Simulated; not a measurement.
# Collinear magnetic orders of hypothetical LaFeN2, part 3 of 3

A self-consistent run ends on one state, which hangs on the start. Several orders of hypothetical LaFeN2 are therefore started and their energies compared.

Plane-wave spin-polarised DFT; first run at PBE with U = 5.85 eV on Fe d; each input names its own settings.

So far, largest site moment (μB): step 4 (run 1 (ferro +)) 2.57; step 5 (run 2 (antiferro q=(1/2,1/2,1/2) +−)) 2.67; step 6 (start 3: antiferro q=(1/2,0,0) +−) 2.62; step 7 (run 4 (antiferro q=(0,1/2,1/2) +−)) 2.67. The relaxed cell has a, b, c = 3.823, 4.667, 6.535 Å (conventional setting).

In doubt: couplings from runs with rigid moments are approximate, which bears on exchange couplings and what follows from them.

### 8. Run 5 (ferro +)

Level of this step: PBE with U = 5.85 eV on Fe d; plane-wave spin-polarised DFT, collinear, default PAW files, self-consistent single point.

The same order again, its shells started from the orbital state of the lowest run.

input.yaml

```yaml
crystal:
  lattice:
    - [3.82325298, 0.0, 0.0]
    - [0.0, 2.33349271, 3.26746783]
    - [0.0, -2.33349271, 3.26746783]
  atoms:
    - { symbol: La, position: [0.0, 0.95653922, 0.95653922] }
    - { symbol: Fe, position: [0.5, 0.41736975, 0.41736975], spin: 4.0 }
    - { symbol: "N", position: [0.5, 0.87029245, 0.54079841] }
    - { symbol: "N", position: [0.5, 0.54079841, 0.87029245] }
magnetization:
  spin_polarized: true
kpoints:
  mp_grid: { grid: [8, 8, 8] }
hamiltonian:
  xc: pbe
  hubbard:
    occupation_matrices:
      a1_more:
        matrix:
          - [0.9445, 0.0, 0.0, 0.0227, 0.0]
          - [0.0, 0.9923, 0.0, 0.0, 0.0]
          - [0.0, 0.0, 0.9468, 0.0, 0.0]
          - [0.0227, 0.0, 0.0, 0.9505, 0.0]
          - [0.0, 0.0, 0.0, 0.0, 0.9656]
      a1_less:
        matrix:
          - [0.597, 0.0, 0.0, -0.2871, 0.0]
          - [0.0, 0.0407, 0.0, 0.0, 0.0]
          - [0.0, 0.0, 0.1763, 0.0, 0.0]
          - [-0.2871, 0.0, 0.0, 0.1883, 0.0]
          - [0.0, 0.0, 0.0, 0.0, 0.905]
    sites:
      - { site: 1, l: d, u_eff: 5.85, starting_ns: [{ spin: up, occupation_matrix: a1_more }, { spin: down, occupation_matrix: a1_less }] }
    projectors: ortho-atomic
scf:
  occupations: { method: fermi_dirac, width: 0.1 }
  lower_state_search: "off"
checkpoint:
  write: ground.run
  compress: false
  write_wavefunctions: false
  write_every: 100000
```

Run with:

```
> dft run input.yaml --threads 2 --pin off --max-ram 5120MiB --backend cpu --events-out ev --progress --plain --runs-dir out
```

Numbers of over 12 decimals in the logs are rounded to 6 here.

The program printed:

```text
[...]
Crystal: 4 atoms, lattice volume = 58.302 Å³
Basis set: ecut = 420 eV, 1137 PW (Γ)
Bands: 25, of which v1, the nominal top of the filled ones, is band 19 counted from 1 (18 counted from 0)
Symmetry: 4 space group operations
[...]
k-points: 105 of 512 (time reversal used)
[...]
Starting moments: Σ|m| = 4 μB on 1 of 4 sites
[...]
Free energy (F): -11496.504155 eV
[...]
Internal energy: -11496.463936 eV  (E = F + TS)
E sigma→0 (E₀):  -11496.484045 eV
Entropy (-TS):   -0.040218 eV (-10.055 meV/atom)
Fermi energy:    13.555725 eV
[...]
--- Specified on-site occupations, and those of the state reported ---
  electrons in the specified blocks: 6.7070 specified, 6.7187 found
[...]
Occupation matrices written to <dir>
[key lines of the parts left out:]
SCF converged after 17 iterations
Magnetization: 2.7651 μB (19.8826 up, 17.1174 down)
```

The job ended after 35 s (2 threads of Arm Neoverse V1, shared host; peak memory 0.61 GiB; 68 s of CPU time).

The run ends ferromagnetic, with moments up to 2.57 μB.

It ends on the same state as the earlier run of this order.

### 9. Order 6, typed as antiferro q=(1/2,1/2,1/2) +−

The same order again, its shells started from the orbital state of the lowest run.

input.yaml

```yaml
crystal:
  lattice:
    - [7.64650596, 0.0, 0.0]
    - [3.82325298, 2.33349271, 3.26746783]
    - [3.82325298, -2.33349271, 3.26746783]
  atoms:
    - { symbol: La, position: [0.04346078, 0.95653922, 0.95653922] }
    - { symbol: La, position: [0.54346078, 0.95653922, 0.95653922] }
    - { symbol: Fe, position: [0.83263025, 0.41736975, 0.41736975], spin: 4.0 }
    - { symbol: Fe, position: [0.33263025, 0.41736975, 0.41736975], spin: -4.0 }
    - { symbol: "N", position: [0.54445457, 0.87029245, 0.54079841] }
    - { symbol: "N", position: [0.04445457, 0.87029245, 0.54079841] }
    - { symbol: "N", position: [0.54445457, 0.54079841, 0.87029245] }
    - { symbol: "N", position: [0.04445457, 0.54079841, 0.87029245] }
magnetization:
  spin_polarized: true
kpoints:
  mp_grid: { grid: [4, 8, 8] }
hamiltonian:
  xc: pbe
  hubbard:
    occupation_matrices:
      a1_more:
        matrix:
          - [0.9445, 0.0, 0.0, 0.0227, 0.0]
          - [0.0, 0.9923, 0.0, 0.0, 0.0]
          - [0.0, 0.0, 0.9468, 0.0, 0.0]
          - [0.0227, 0.0, 0.0, 0.9505, 0.0]
          - [0.0, 0.0, 0.0, 0.0, 0.9656]
      a1_less:
        matrix:
          - [0.597, 0.0, 0.0, -0.2871, 0.0]
          - [0.0, 0.0407, 0.0, 0.0, 0.0]
          - [0.0, 0.0, 0.1763, 0.0, 0.0]
          - [-0.2871, 0.0, 0.0, 0.1883, 0.0]
          - [0.0, 0.0, 0.0, 0.0, 0.905]
    sites:
      - { site: 2, l: d, u_eff: 5.85, starting_ns: [{ spin: up, occupation_matrix: a1_more }, { spin: down, occupation_matrix: a1_less }] }
      - { site: 3, l: d, u_eff: 5.85, starting_ns: [{ spin: up, occupation_matrix: a1_less }, { spin: down, occupation_matrix: a1_more }] }
    projectors: ortho-atomic
scf:
  occupations: { method: fermi_dirac, width: 0.1 }
  lower_state_search: "off"
checkpoint:
  write: ground.run
  compress: false
  write_wavefunctions: false
  write_every: 100000
```

The program printed:

```text
[...]
Crystal: 8 atoms, lattice volume = 116.603 Å³
Basis set: ecut = 420 eV, 2277 PW (Γ)
Bands: 50, of which v1, the nominal top of the filled ones, is band 37 counted from 1 (36 counted from 0)
Symmetry: 4 space group operations
[...]
k-points: 55 of 256 (time reversal used)
[...]
Starting moments: Σ|m| = 8 μB on 2 of 8 sites
[...]
Free energy (F): -22992.968787 eV
[...]
Internal energy: -22992.909603 eV  (E = F + TS)
E sigma→0 (E₀):  -22992.939195 eV
Entropy (-TS):   -0.059184 eV (-7.398 meV/atom)
Fermi energy:    13.317110 eV
[...]
--- Specified on-site occupations, and those of the state reported ---
  electrons in the specified blocks: 13.4140 specified, 13.4110 found
[...]
Occupation matrices written to <dir>
[key lines of the parts left out:]
SCF converged after 17 iterations
Magnetization: 0.0000 μB (37.0000 up, 37.0000 down)
```

Elapsed: 34 s, on 2 threads; peak memory 0.79 GiB; 68 s of CPU time.

The run ends antiferromagnetic, with moments up to 2.67 μB, 4.94 meV an atom above the first run in free energy.

It ends on the same state as the earlier run of this order.

### 10. Energies of the orders

Lowest of the starts tried; no proof of the ground state. Ranking, by row:

```csv
typed order,final state,order kept,energy over the lowest (meV an atom),energy (meV a magnetic atom),largest moment (μB),net moment (μB a cell),atoms
"antiferro q=(1/2,0,0) +-",antiferromagnetic,yes,0,0,2.62,0,8
ferro +,ferromagnetic,yes,0.226,0.902,2.571,2.765,4
"antiferro q=(1/2,1/2,1/2) +-",antiferromagnetic,yes,5.166,20.66,2.671,0,8
"antiferro q=(0,1/2,1/2) +-",antiferromagnetic,yes,6.935,27.74,2.669,0,8
```

### 11. Do the couplings give these energies?

Couplings from a run on the lowest state (rigid moments), for some of the shells:

```csv
pair,distance (Å),mean J (meV),range within the shell (meV)
Fe–Fe,3.82,-0.838,0
Fe–Fe,4.02,0.0711,0
Fe–Fe,4.67,-4.84,0
Fe–Fe,5.54,0.321,0
Fe–Fe,6.03,-0.833,0
Fe–Fe,6.53,1.38,0
Fe–Fe,7.57,-0.0630,0
Fe–Fe,7.65,-0.153,0
Fe–Fe,7.73,0.797,0
```

With E = −Σ J e·e over ordered pairs, summed pair by pair out to 11.39 Å, the orders cost (meV a magnetic atom):

```csv
typed order,self-consistent,from the couplings
"antiferro q=(1/2,0,0) +-",0.0,0.0
ferro +,0.9,5.9
"antiferro q=(1/2,1/2,1/2) +-",20.7,3.3
"antiferro q=(0,1/2,1/2) +-",27.7,18.5
```

### 12. Results

| Item | Value |
| --- | --- |
| lowest state found | antiferromagnetic (typed antiferro q=(1/2,0,0) +−) |
| largest site moment in that state | 2.62 μB |
| net moment a cell in that state | 0 μB |
| next state | ferromagnetic, 0.902 meV a magnetic atom higher |

In words: Of the runs that finished, the antiferromagnetic state from the start «antiferro q=(1/2,0,0) +−» lies lowest, with moments up to 2.62 μB, 0.90 meV a magnetic atom below the next, a ferromagnetic state. The two lowest states lie so close that the mesh, the functional or spin–orbit coupling could swap them. The moments on Fe change by no more than 4 % between the orders, so they keep their size. A coupling run on the lowest state with moments reads a negative rotation (-26 meV a cell at q = (0.00, 0.20, -0.30) of its cell, a point of a coarse mesh), so another order, collinear or not, may lie lower; for orders in the ranking the self-consistent energies outweigh this reading. Some runs did not keep the orbital occupations they were started from; how far that moves their energies was not tested. The couplings rank the orders otherwise than the self-consistent runs; why was not tested. These are free energies at a smearing of 0.1 eV. Over both relaxations the volume changed by +10.3 %. The shortest Fe–Fe distance went from 3.62 to 3.82 Å.

Caveats: Only free energies at a smearing of 0.1 eV are compared; with states at the Fermi level the differences shift at zero width. Only the starts of this study were tried; further patterns, canted and longer-period orders are not in the ranking. The program's own search for lower states was off in the run that this rests on. The compound is invented; its stability against other structures was not tested.

[Logs and program files are shortened in this print: banners, set-up blocks, solver, clock and traceback lines can be left out without a mark of their own.]

[Logs are printed without paths, hosts, clocks, repeated set-up lines and the standing remarks that a program may print on its own settings, such as how far it seeks lower states.]

[Hosts, paths, dates, database ids (printed as entryN), source tags and the programs' standing remarks are cut or masked in the printed files.]

[Where a cell is said to come from a database of computed structures, the database is the Materials Project.]
